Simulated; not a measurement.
# Magnetic state of CoC2S2N2 from several starts

Does CoC2S2N2 prefer parallel or opposed moments?

Method: PBEsol with U = 3.5 eV on Co d; plane-wave spin-polarised DFT, collinear, default PAW files, self-consistent single point.

## (1) Starting point

Symmetry: C2/m, No. 12, monoclinic system. Conventional cell: a = 10.596 Å, b = 3.725 Å, c = 6.166 Å, α = 90.00°, β = 105.86°, γ = 90.00°. Nearest to Co lie 2 N at 2.03 Å and 4 S at 2.58 Å. Nearest to C lie 1 N at 1.14 Å and 1 S at 1.66 Å. S has 1 C at 1.66 Å and 2 Co at 2.58 Å nearest. Nearest to N lie 1 C at 1.14 Å and 1 Co at 2.03 Å. Farther neighbours and most contacts between anions are not listed.

## (2) Run 1 (ferro +)

The first start has every moment pointing the same way.

input.yaml

```yaml
crystal:
  lattice:
    - [5.29795, -1.86252, 0.0]
    - [5.29795, 1.86252, 0.0]
    - [-1.6852909824, 0.0, 5.9311870941]
  atoms:
    - { symbol: Co, position: [0.0, 0.0, 0.0], spin: 3.0 }
    - { symbol: C, position: [0.76443, 0.76443, 0.21862] }
    - { symbol: C, position: [0.23557, 0.23557, 0.78138] }
    - { symbol: S, position: [0.61852, 0.61852, 0.26806] }
    - { symbol: S, position: [0.38148, 0.38148, 0.73194] }
    - { symbol: "N", position: [0.86195, 0.86195, 0.17294] }
    - { symbol: "N", position: [0.13805, 0.13805, 0.82706] }
magnetization:
  spin_polarized: true
kpoints:
  mp_grid: { grid: [10, 10, 6] }
hamiltonian:
  xc: pbesol
  hubbard:
    sites: [{ species: Co, l: d, u_eff: 3.5 }]
    projectors: ortho-atomic
scf:
  occupations: { method: fermi_dirac, width: 0.05 }
checkpoint:
  write: ground.run
  compress: false
  write_wavefunctions: false
  write_every: 100000
```

Run with:

```
dft run input.yaml --threads 8 --pin off --max-ram 15360MiB --backend cpu --events-out ev --progress --plain --runs-dir out
```

Numbers of over 12 decimals in the logs are rounded to 6 here.

What it wrote:

```text
Engine: dft, aarch64-unknown-linux-gnu
Pseudopotentials: kind: paw
Pseudopotential: Co, paw, valence charge 17, recommended cutoff 420 eV (normal), Co.paw
Pseudopotential: C, paw, valence charge 4, recommended cutoff 420 eV (normal), C.paw
Pseudopotential: S, paw, valence charge 6, recommended cutoff 420 eV (normal), S.paw
Pseudopotential: N, paw, valence charge 5, recommended cutoff 420 eV (normal), N.paw
Functional definition: PBEsol
  exchange = pbesol_x
  correlation = pbesol_c
Crystal: 7 atoms, lattice volume = 117.052 Å³
Basis set: ecut = 420 eV, 2277 PW (Γ)
Bands: 32, of which v1, the nominal top of the filled ones, is band 24 counted from 1 (23 counted from 0)
Symmetry: 4 space group operations
Space group: C2/m (ITA 12), of the structure as read, at distance tolerance 4.9e-5 Å
Magnetic group: BNS 12.58 (UNI 65), of the structure as read, at distance tolerance 4.9e-5 Å
k-points: 172 of 600
Non-local potential: Co, projectors of the file, l = 0: 3, l = 1: 2, l = 2: 3, l = 3: 1
Non-local potential: C, projectors of the file, l = 0: 2, l = 1: 2, l = 2: 1
Non-local potential: S, projectors of the file, l = 0: 2, l = 1: 2, l = 2: 2
Non-local potential: N, projectors of the file, l = 0: 2, l = 1: 2, l = 2: 1
PAW form: soft (Blöchl's): semilocal exchange-correlation on the pseudo side does not see the compensation charge
PAW frozen core: Co, regenerated for the run's functional, and the local potential with it (the file was generated under x = pbe(κ = 0.804, μ = 0.219515), c = pbe(β = 0.066725))
PAW frozen core: C, regenerated for the run's functional, and the local potential with it (the file was generated under x = pbe(κ = 0.804, μ = 0.219515), c = pbe(β = 0.066725))
PAW frozen core: S, regenerated for the run's functional, and the local potential with it (the file was generated under x = pbe(κ = 0.804, μ = 0.219515), c = pbe(β = 0.066725))
PAW frozen core: N, regenerated for the run's functional, and the local potential with it (the file was generated under x = pbe(κ = 0.804, μ = 0.219515), c = pbe(β = 0.066725))
PAW one-centre angular grid: Co, 590 points (default); XC on 64 Gauss nodes
PAW one-centre angular grid: C, 110 points (default); XC on 64 Gauss nodes
PAW one-centre angular grid: S, 110 points (default); XC on 64 Gauss nodes
PAW one-centre angular grid: N, 110 points (default); XC on 64 Gauss nodes
Initial density: superposition of atomic densities (chi_scale 0.1, normalization cell, long waves kept (reshape's long-wave potential 0.20 eV rms))
Starting moments: Σ|m| = 3 μB on 1 of 7 sites
Initial wavefunctions: pseudopotential atomic-orbital guess
Functional: x = pbesol(κ = 0.804, μ = 0.123457), c = pbesol(β = 0.046)
SCF iter   1: F=—  HF=-8119.799410 eV  |F-HF|=—  |Δ(HF+E_count)|=         —  Δρ=2.60e-1 (↑5.60e-2 ↓2.60e-1)  dr2=1.08e2  dr2_m=1.32e1  M=0.494 μB ∫|m|=0.554 μB  β_m=0.30  ethr=3.10e-3  ⟨swp⟩=6.9  Hψ=53513  notcnv=0  defer=1
preconditioner: auto → Kerker (q_TF=auto, 2.343 Å⁻¹)  [metal: Δε(μ)=0.002 eV  Ē_g=11.999 eV  σ=0.050 eV  W_gap=0.01  n_scr=24 (ndim 8)  ℏωp=21.4 eV  f_vac=0.046  D(μ)=2.94/eV (n_scr^D=18)]
spin=Collinear: Kerker preconditioning applied to the charge; magnetization (m = ρ↑ − ρ↓) channel mixes plain (no charge-response kernel on spin).
SCF iter   2: F=—  HF=-8111.565687 eV  |F-HF|=—  |Δ(HF+E_count)|=    8.23e0  Δρ=1.05e-1 (↑5.29e-2 ↓1.05e-1)  dr2=1.37e1  dr2_m=1.17e0  M=3.000 μB ∫|m|=3.094 μB  β_m=1.00  ethr=3.10e-3  ⟨swp⟩=3.7  Hψ=29676  notcnv=0  defer=485
SCF iter   3: F=—  HF=-8109.202189 eV  |F-HF|=—  |Δ(HF+E_count)|=    2.36e0  Δρ=3.36e-2 (↑3.36e-2 ↓3.05e-2)  dr2=2.79e0  dr2_m=1.61e-1  M=2.886 μB ∫|m|=2.967 μB  β_m=0.30  ethr=3.10e-3  ⟨swp⟩=2.8  Hψ=24925  notcnv=0  defer=581
SCF iter   4: F=—  HF=-8109.162865 eV  |F-HF|=—  |Δ(HF+E_count)|=   3.93e-2  Δρ=6.06e-2 (↑9.58e-3 ↓6.06e-2)  dr2=5.28e0  dr2_m=8.90e-1  M=2.145 μB ∫|m|=2.268 μB  β_m=0.30  ethr=3.10e-3  ⟨swp⟩=2.1  Hψ=24204  notcnv=0  defer=603
SCF iter   5: F=—  HF=-8109.063432 eV  |F-HF|=—  |Δ(HF+E_count)|=   9.94e-2  Δρ=3.21e-2 (↑8.39e-3 ↓3.21e-2)  dr2=1.07e0  dr2_m=2.57e-1  M=2.998 μB ∫|m|=3.088 μB  β_m=1.00  ethr=3.10e-3  ⟨swp⟩=2.8  Hψ=18416  notcnv=0  defer=565
SCF iter   6: F=—  HF=-8109.315741 eV  |F-HF|=—  |Δ(HF+E_count)|=   2.52e-1  Δρ=1.53e-2 (↑1.19e-2 ↓1.53e-2)  dr2=7.27e-1  dr2_m=4.08e-3  M=3.000 μB ∫|m|=3.095 μB  β_m=1.00  ethr=2.28e-3  ⟨swp⟩=2.0  Hψ=15189  notcnv=0  defer=537
SCF iter   7: F=—  HF=-8109.441386 eV  |F-HF|=—  |Δ(HF+E_count)|=   1.26e-1  Δρ=4.46e-3 (↑2.83e-3 ↓4.46e-3)  dr2=2.35e-2  dr2_m=6.40e-3  M=3.000 μB ∫|m|=3.075 μB  β_m=0.30  ethr=1.55e-3  ⟨swp⟩=2.0  Hψ=15500  notcnv=0  defer=538
Mixer restart at iter 7: flushing history
spin-set hold released at iteration 7 (site moments contracting): the magnetisation degrees of freedom join the quasi-Newton model from the next iteration; the mixer history was flushed
SCF iter   8: F=—  HF=-8109.572739 eV  |F-HF|=—  |Δ(HF+E_count)|=   1.31e-1  Δρ=2.75e-3 (↑2.00e-3 ↓2.75e-3)  dr2=1.62e-2  dr2_m=2.00e-3  M=3.000 μB ∫|m|=3.074 μB  β_m=0.65  ethr=5.00e-5  ⟨swp⟩=2.0  Hψ=20732  notcnv=0  defer=529
SCF iter   9: F=—  HF=-8109.740524 eV  |F-HF|=—  |Δ(HF+E_count)|=   1.68e-1  Δρ=3.29e-3 (↑2.95e-3 ↓3.29e-3)  dr2=2.21e-2  dr2_m=9.60e-4  M=3.000 μB ∫|m|=3.066 μB  β_m=0.60  ethr=3.44e-5  ⟨swp⟩=2.0  Hψ=20866  notcnv=0  defer=529
[...]
SCF iter  21: F=—  HF=-8109.778605 eV  |F-HF|=—  |Δ(HF+E_count)|=   1.41e-5  Δρ=1.18e-4 (↑3.27e-5 ↓1.18e-4)  dr2=1.66e-5  dr2_m=3.41e-6  M=3.000 μB ∫|m|=3.051 μB  β_m=0.83  ethr=4.70e-8  ⟨swp⟩=2.1  Hψ=18637  notcnv=0  defer=580
SCF iter  22: F=—  HF=-8109.778631 eV  |F-HF|=—  |Δ(HF+E_count)|=   2.54e-5  Δρ=3.06e-5 (↑2.64e-5 ↓3.06e-5)  dr2=5.88e-6  dr2_m=5.52e-8  M=3.000 μB ∫|m|=3.050 μB  β_m=0.73  ethr=3.53e-8  ⟨swp⟩=2.1  Hψ=18542  notcnv=0  defer=580
SCF iter  23: F=—  HF=-8109.778626 eV  |F-HF|=—  |Δ(HF+E_count)|=   4.97e-6  Δρ=6.51e-5 (↑6.69e-6 ↓6.51e-5)  dr2=1.74e-6  dr2_m=1.14e-6  M=3.000 μB ∫|m|=3.050 μB  β_m=0.82  ethr=1.25e-8  ⟨swp⟩=2.2  Hψ=18589  notcnv=0  defer=580
SCF iter  24: F=—  HF=-8109.778632 eV  |F-HF|=—  |Δ(HF+E_count)|=   6.30e-6  Δρ=1.54e-5 (↑3.80e-6 ↓1.54e-5)  dr2=2.75e-7  dr2_m=6.14e-8  M=3.000 μB ∫|m|=3.050 μB  β_m=0.91  ethr=3.71e-9  ⟨swp⟩=2.2  Hψ=18444  notcnv=0  defer=580
SCF iter  25: F=-8109.778633 eV  HF=-8109.778633 eV  |F-HF|=4.13e-8  |Δ(HF+E_count)|=   4.42e-7  Δρ=5.26e-6 (↑1.45e-6 ↓5.26e-6)  dr2=3.35e-8  dr2_m=6.97e-9  M=3.000 μB ∫|m|=3.050 μB  ethr=2.13e-10  ⟨swp⟩=8.7  Hψ=43102  notcnv=0
SCF 1 converged in 25 iterations: F = -8109.778633 eV  dr2 = 3.35e-8
  greatest PAW one-centre occupation: 1.003 electrons in one spin orbital (limit 2), on the Co atom at site 0 (counted from 0), in its partial waves of l = 1
Symmetry: 2 space group operations
k-points: 304 of 600
Initial density: read from a saved state, or passed on in memory by an earlier SCF of this step, an earlier step, the calling program or the single point that the run made first
Starting moments: Σ|m| = 3 μB on 1 of 7 sites; this step starts from the density that it was given
Initial wavefunctions: those read from a saved state, or passed on in memory by an earlier step or the calling program
iter 1 solved again at ethr=7.16e-11 eV; its pass at ethr=2.13e-6 eV (dr2=3.37e-8 eV) is discarded
SCF iter   1: F=—  HF=-8109.778633 eV  |F-HF|=—  |Δ(HF+E_count)|=         —  Δρ=5.25e-6 (↑1.45e-6 ↓5.25e-6)  dr2=3.36e-8  dr2_m=6.95e-9  M=3.000 μB ∫|m|=3.050 μB  ethr=7.16e-11  ⟨swp⟩=1.0  Hψ=97446  notcnv=0
preconditioner: auto → Resta (q_TF=auto, 2.343 Å⁻¹)  ε∞=4.7  [insulator: Δε(μ)=1.514 eV  Ē_g=11.195 eV  σ=0.050 eV  W_gap=1.00  n_scr=24 (ndim 8)  ℏωp=21.4 eV  f_vac=0.097  D(μ)=0.00/eV (n_scr^D=0)  ε∞_Penn≈4.7]
spin=Collinear: Resta preconditioning applied to the charge; magnetization (m = ρ↑ − ρ↓) channel mixes plain (no charge-response kernel on spin).
SCF iter   2: F=—  HF=-8109.776274 eV  |F-HF|=—  |Δ(HF+E_count)|=   2.36e-3  Δρ=5.61e-4 (↑3.25e-4 ↓5.61e-4)  dr2=6.37e-4  dr2_m=2.71e-5  M=3.000 μB ∫|m|=3.050 μB  ethr=2.13e-6  ⟨swp⟩=1.0  Hψ=82108  notcnv=0
SCF iter   3: F=—  HF=-8109.778625 eV  |F-HF|=—  |Δ(HF+E_count)|=   2.35e-3  Δρ=8.73e-5 (↑4.73e-5 ↓8.73e-5)  dr2=1.61e-5  dr2_m=9.54e-7  M=3.000 μB ∫|m|=3.050 μB  ethr=2.13e-6  ⟨swp⟩=1.0  Hψ=43299  notcnv=0
SCF iter   4: F=-8109.778632 eV  HF=-8109.778632 eV  |F-HF|=1.01e-8  |Δ(HF+E_count)|=   7.84e-6  Δρ=3.78e-6 (↑1.81e-6 ↓3.78e-6)  dr2=2.63e-8  dr2_m=2.50e-9  M=3.000 μB ∫|m|=3.050 μB  ethr=2.13e-10  ⟨swp⟩=1.9  Hψ=43702  notcnv=0
SCF 2 converged in 4 iterations: F = -8109.778632 eV  dr2 = 2.63e-8
an SCF along what the orbitals of the run's state read of its open shells (or to have them read: on a GPU, or by another smearing), with 2 of the crystal's symmetry operations given up (304 k-points in place of 172), reached no lower state that the run goes on to. This is no proof of a minimum
SCF converged after 25 iterations
Magnetization: 3.0000 μB (25.0000 up, 22.0000 down)
Absolute magnetization: 3.0493 μB (∫|ρ↑−ρ↓|, with the PAW one-centre terms)
Spin contamination: 0.0096 ħ² per cell (⟨S²⟩ above its minimum at these occupations)
Per-site moments (μB) at R_I (Å): [(2.430441, 0.838241), (0.00109118, 0.471436), (0.00109118, 0.471436), (0.042142, 0.682912), (0.042142, 0.682912), (0.025840, 0.471436), (0.025840, 0.471436)]
Free energy (F): -8109.778633 eV
Harris-Foulkes:  -8109.778633 eV  (|F-HF|=4.13e-8)
Internal energy: -8109.778633 eV  (E = F + TS)
E sigma→0 (E₀):  -8109.778633 eV
Entropy (-TS):   -0.000000 eV (-0.000 meV/atom)
Fermi energy:    4.386441 eV
--- Per-component energies (eV) ---
  E_band       = -618.666067
  E_kinetic    = 1088.567084
  E_local      = -6409.447679  (includes V_loc(G=0)·N_el)
  E_nonlocal   = 674.323843
  E_hartree    = 2612.515146
  E_xc         = -552.648029
  E_vxc        = -633.823208  (∫ρ·V_xc dr)
  E_hubbard    = 0.794195  (on-site DFT+U / exact-exchange correction)
  E_vhub       = -11.308147  (the Hubbard potential's part of the band-sum identity)
  E_paw        = -3090.147094  (= ΣΔE_a)
  E_vpaw       = -552.002212  (= ΣTr[D̂ρ^β])
  E_aug_tail   = 0.000285  (compensation charges beyond the density's cutoff)
  E_ewald      = -2434.147100
  E_core_change = 0.410716  (= ΣΔE_core)
  E_smearing   = -0.000000  (= −TS)
  E_closure    = 0.000000  (closes the sum)
  Σ components = -8109.778633   (vs F -8109.778633, Δ=0.00e0)
Occupation matrices written to <dir>
```

Wall time 54 s (8 threads of Arm Neoverse V2, shared host); peak memory 4.9 GiB; 6.5 min of CPU time.

Site moment by atom:

```tsv
atom	site moment (μB)
Co1	2.43
C2	0.00
C3	0.00
S4	0.04
S5	0.04
N6	0.03
N7	0.03
```

The run ends ferromagnetic, with moments up to 2.43 μB.

## (3) Order 2, typed as antiferro q=(0,1/2,0) +−

Wavevectors q are in fractions of the reciprocal vectors of the first cell as typed.

Opposed moments come next; the k mesh has the same density, so that energies compare.

The shells start from the occupation matrices of the lowest run so far, in the hope that the orders share one orbital state.

The cell is doubled to 14 atoms to hold this order.

input.yaml

```yaml
crystal:
  lattice:
    - [5.29795, -1.86252, 0.0]
    - [10.5959, 3.72504, 0.0]
    - [-1.6852909824, 0.0, 5.9311870941]
  atoms:
    - { symbol: Co, position: [0.0, 0.0, 0.0], spin: 3.0 }
    - { symbol: Co, position: [0.0, 0.5, 0.0], spin: -3.0 }
    - { symbol: C, position: [0.76443, 0.382215, 0.21862] }
    - { symbol: C, position: [0.76443, 0.882215, 0.21862] }
    - { symbol: C, position: [0.23557, 0.117785, 0.78138] }
    - { symbol: C, position: [0.23557, 0.617785, 0.78138] }
    - { symbol: S, position: [0.61852, 0.30926, 0.26806] }
    - { symbol: S, position: [0.61852, 0.80926, 0.26806] }
    - { symbol: S, position: [0.38148, 0.19074, 0.73194] }
    - { symbol: S, position: [0.38148, 0.69074, 0.73194] }
    - { symbol: "N", position: [0.86195, 0.430975, 0.17294] }
    - { symbol: "N", position: [0.86195, 0.930975, 0.17294] }
    - { symbol: "N", position: [0.13805, 0.069025, 0.82706] }
    - { symbol: "N", position: [0.13805, 0.569025, 0.82706] }
magnetization:
  spin_polarized: true
kpoints:
  mp_grid: { grid: [10, 5, 6] }
hamiltonian:
  xc: pbesol
  hubbard:
    occupation_matrices:
      a0_more:
        matrix:
          - [0.9954, 0.0005, 0.0, 0.0044, 0.0]
          - [0.0005, 0.9917, 0.0, -0.0039, 0.0]
          - [0.0, 0.0, 0.9918, 0.0, -0.0034]
          - [0.0044, -0.0039, 0.0, 0.9874, 0.0]
          - [0.0, 0.0, -0.0034, 0.0, 0.9911]
      a0_less:
        matrix:
          - [0.0459, -0.0307, 0.0, -0.0026, 0.0]
          - [-0.0307, 0.6146, 0.0, -0.3888, 0.0]
          - [0.0, 0.0, 0.6016, 0.0, 0.3828]
          - [-0.0026, -0.3888, 0.0, 0.5735, 0.0]
          - [0.0, 0.0, 0.3828, 0.0, 0.5763]
    sites:
      - { site: 0, l: d, u_eff: 3.5, starting_ns: [{ spin: up, occupation_matrix: a0_more }, { spin: down, occupation_matrix: a0_less }] }
      - { site: 1, l: d, u_eff: 3.5, starting_ns: [{ spin: up, occupation_matrix: a0_less }, { spin: down, occupation_matrix: a0_more }] }
    projectors: ortho-atomic
scf:
  occupations: { method: fermi_dirac, width: 0.05 }
  lower_state_search: "off"
checkpoint:
  write: ground.run
  compress: false
  write_wavefunctions: false
  write_every: 100000
```

What it wrote:

```text
[...]
Crystal: 14 atoms, lattice volume = 234.105 Å³
Basis set: ecut = 420 eV, 4569 PW (Γ)
Bands: 64, of which v1, the nominal top of the filled ones, is band 47 counted from 1 (46 counted from 0)
Symmetry: 2 space group operations
[...]
k-points: 152 of 300
[...]
Starting moments: Σ|m| = 6 μB on 2 of 14 sites
Starting magnetic order: antiferromagnet; a translation exchanges its spin sublattices: spin-degenerate at every k-point
[...]
SCF iter   1: F=—  HF=-16238.458433 eV  |F-HF|=—  |Δ(HF+E_count)|=         —  Δρ=1.83e-1 (↑1.83e-1 ↓1.83e-1)  dr2=2.06e2  dr2_m=2.45e1  M=0.000 μB ∫|m|=1.138 μB  β_m=0.30  ethr=3.10e-3  ⟨swp⟩=6.0  Hψ=41826  notcnv=0  defer=197
[...]
SCF iter  27: F=-16219.563430 eV  HF=-16219.563430 eV  |F-HF|=9.77e-9  |Δ(HF+E_count)|=   2.44e-6  Δρ=1.90e-6 (↑1.90e-6 ↓1.90e-6)  dr2=8.38e-9  dr2_m=3.32e-9  M=0.000 μB ∫|m|=5.720 μB  ethr=2.05e-11  ⟨swp⟩=4.7  Hψ=29694  notcnv=0
SCF 1 converged in 27 iterations: F = -16219.563430 eV  dr2 = 8.38e-9
[...]
SCF converged after 27 iterations
Magnetization: 0.0000 μB (47.0000 up, 47.0000 down)
Absolute magnetization: 5.7188 μB (∫|ρ↑−ρ↓|, with the PAW one-centre terms)
[...]
Per-site moments (μB) at R_I (Å): [(2.423170, 0.838241), (-2.423170, 0.838241), (-0.00256185, 0.471436), (0.00256185, 0.471436), (0.00256185, 0.471436), (-0.00256185, 0.471436), (-0.00202666, 0.682912), (0.00202666, 0.682912), (0.00202666, 0.682912), (-0.00202666, 0.682912), (-0.012814, 0.471436), (0.012814, 0.471436), (0.012814, 0.471436), (-0.012814, 0.471436)]
Free energy (F): -16219.563430 eV
[...]
Internal energy: -16219.563430 eV  (E = F + TS)
E sigma→0 (E₀):  -16219.563430 eV
Entropy (-TS):   -0.000000 eV (-0.000 meV/atom)
Fermi energy:    4.372311 eV
[...]
--- Specified on-site occupations, and those of the state reported ---
  electrons in the specified blocks: 14.7386 specified, 14.7417 found
  site 1 (l=d) ↑: largest change of an orbital's occupation 0.0178; electrons 2.4119 specified, 2.4155 found; spectral distance 0.0073
  site 0 (l=d) ↓: largest change of an orbital's occupation 0.0178; electrons 2.4119 specified, 2.4155 found; spectral distance 0.0073
[...]
Occupation matrices written to <dir>
```

Elapsed: 48 s, on 8 threads; peak memory 3.6 GiB; 5.8 min of CPU time.

Site moment by atom:

```tsv
atom	site moment (μB)
Co1	2.42
Co2	-2.42
C3	0.00
C4	0.00
C5	0.00
C6	0.00
S7	0.00
S8	0.00
S9	0.00
S10	0.00
N11	-0.01
N12	0.01
N13	0.01
N14	-0.01
```

The run ends antiferromagnetic, with moments up to 2.42 μB, 0.440 meV an atom below the first run in free energy.

## (4) Run 3 (antiferro q=(1/2,1/2,0) +−)

The density is converged from the given moments; the state reached depends on that start.

To compare like with like, the orbital state of the lowest run so far is carried over.

This order needs a doubled cell of 14 atoms.

This run holds the same structure in another cell (a 5.616 → 11.232 Å, b 11.232 → 10.596 Å, α 104.9 → 105.9°, γ 38.7 → 19.4°).

input.yaml

```yaml
crystal:
  lattice:
    - [10.5959, -3.72504, 0.0]
    - [10.5959, 0.0, 0.0]
    - [-1.6852909824, 0.0, 5.9311870941]
  atoms:
    - { symbol: Co, position: [0.0, 0.0, 0.0], spin: 3.0 }
    - { symbol: Co, position: [0.5, 0.0, 0.0], spin: -3.0 }
    - { symbol: C, position: [0.0, 0.76443, 0.21862] }
    - { symbol: C, position: [0.5, 0.76443, 0.21862] }
    - { symbol: C, position: [0.0, 0.23557, 0.78138] }
    - { symbol: C, position: [0.5, 0.23557, 0.78138] }
    - { symbol: S, position: [0.0, 0.61852, 0.26806] }
    - { symbol: S, position: [0.5, 0.61852, 0.26806] }
    - { symbol: S, position: [0.0, 0.38148, 0.73194] }
    - { symbol: S, position: [0.5, 0.38148, 0.73194] }
    - { symbol: "N", position: [0.0, 0.86195, 0.17294] }
    - { symbol: "N", position: [0.5, 0.86195, 0.17294] }
    - { symbol: "N", position: [0.0, 0.13805, 0.82706] }
    - { symbol: "N", position: [0.5, 0.13805, 0.82706] }
magnetization:
  spin_polarized: true
kpoints:
  mp_grid: { grid: [5, 10, 6] }
hamiltonian:
  xc: pbesol
  hubbard:
    occupation_matrices:
      a0_more:
        matrix:
          - [0.9953, 0.0005, 0.0, 0.0045, 0.0001]
          - [0.0005, 0.9911, 0.0, -0.004, 0.0]
          - [0.0, 0.0, 0.9913, -0.0003, -0.0036]
          - [0.0045, -0.004, -0.0003, 0.9868, -0.0003]
          - [0.0001, 0.0, -0.0036, -0.0003, 0.9909]
      a0_less:
        matrix:
          - [0.0513, -0.0284, 0.0111, -0.0022, 0.0089]
          - [-0.0284, 0.6156, 0.0016, -0.3893, -0.0019]
          - [0.0111, 0.0016, 0.6003, -0.0014, 0.3854]
          - [-0.0022, -0.3893, -0.0014, 0.5738, 0.0023]
          - [0.0089, -0.0019, 0.3854, 0.0023, 0.5745]
    sites:
      - { site: 0, l: d, u_eff: 3.5, starting_ns: [{ spin: up, occupation_matrix: a0_more }, { spin: down, occupation_matrix: a0_less }] }
      - { site: 1, l: d, u_eff: 3.5, starting_ns: [{ spin: up, occupation_matrix: a0_less }, { spin: down, occupation_matrix: a0_more }] }
    projectors: ortho-atomic
scf:
  occupations: { method: fermi_dirac, width: 0.05 }
  lower_state_search: "off"
checkpoint:
  write: ground.run
  compress: false
  write_wavefunctions: false
  write_every: 100000
```

What it wrote:

```text
Warning: crystal.symmetry: narrowed to the stabiliser of the occupation matrices — unitary ops 4 → 2, anti-unitary 4 → 2; lowered by the specified shells (site 0, l: d), (site 1, l: d); largest admitted image defect 4.4e-16, smallest excluded 2.2e-2 — at a splitting's scale: the group the occupation matrices' own texture admits
[...]
Crystal: 14 atoms, lattice volume = 234.105 Å³
[...]
Free energy (F): -16219.568187 eV
[...]
Internal energy: -16219.568187 eV  (E = F + TS)
E sigma→0 (E₀):  -16219.568187 eV
Entropy (-TS):   -0.000000 eV (-0.000 meV/atom)
Fermi energy:    4.435564 eV
[...]
--- Specified on-site occupations, and those of the state reported ---
  electrons in the specified blocks: 14.7418 specified, 14.7461 found
[...]
Occupation matrices written to <dir>
[key lines of the parts left out:]
SCF converged after 30 iterations
Magnetization: 0.0000 μB (47.0000 up, 47.0000 down)
```

Elapsed: 49 s, on 8 threads; peak memory 3.7 GiB; 6.2 min of CPU time.

Site moment by atom:

```tsv
atom	site moment (μB)
Co1	2.42
Co2	-2.42
C3	0.00
C4	0.00
C5	0.00
C6	0.00
S7	-0.03
S8	0.03
S9	-0.03
S10	0.03
N11	0.00
N12	0.00
N13	0.00
N14	0.00
```

The run ends antiferromagnetic, with moments up to 2.42 μB, 0.780 meV an atom below the first run in free energy.

[end of part 1 of 2]

[Logs and program files are shortened in this print: banners, set-up blocks, solver, clock and traceback lines can be left out without a mark of their own.]

[Logs are printed without paths, hosts, clocks, repeated set-up lines and the standing remarks that a program may print on its own settings, such as how far it seeks lower states.]

[Hosts, paths, dates, database ids (printed as entryN), source tags and the programs' standing remarks are cut or masked in the printed files.]

[Where a cell is said to come from a database of computed structures, the database is the Materials Project.]
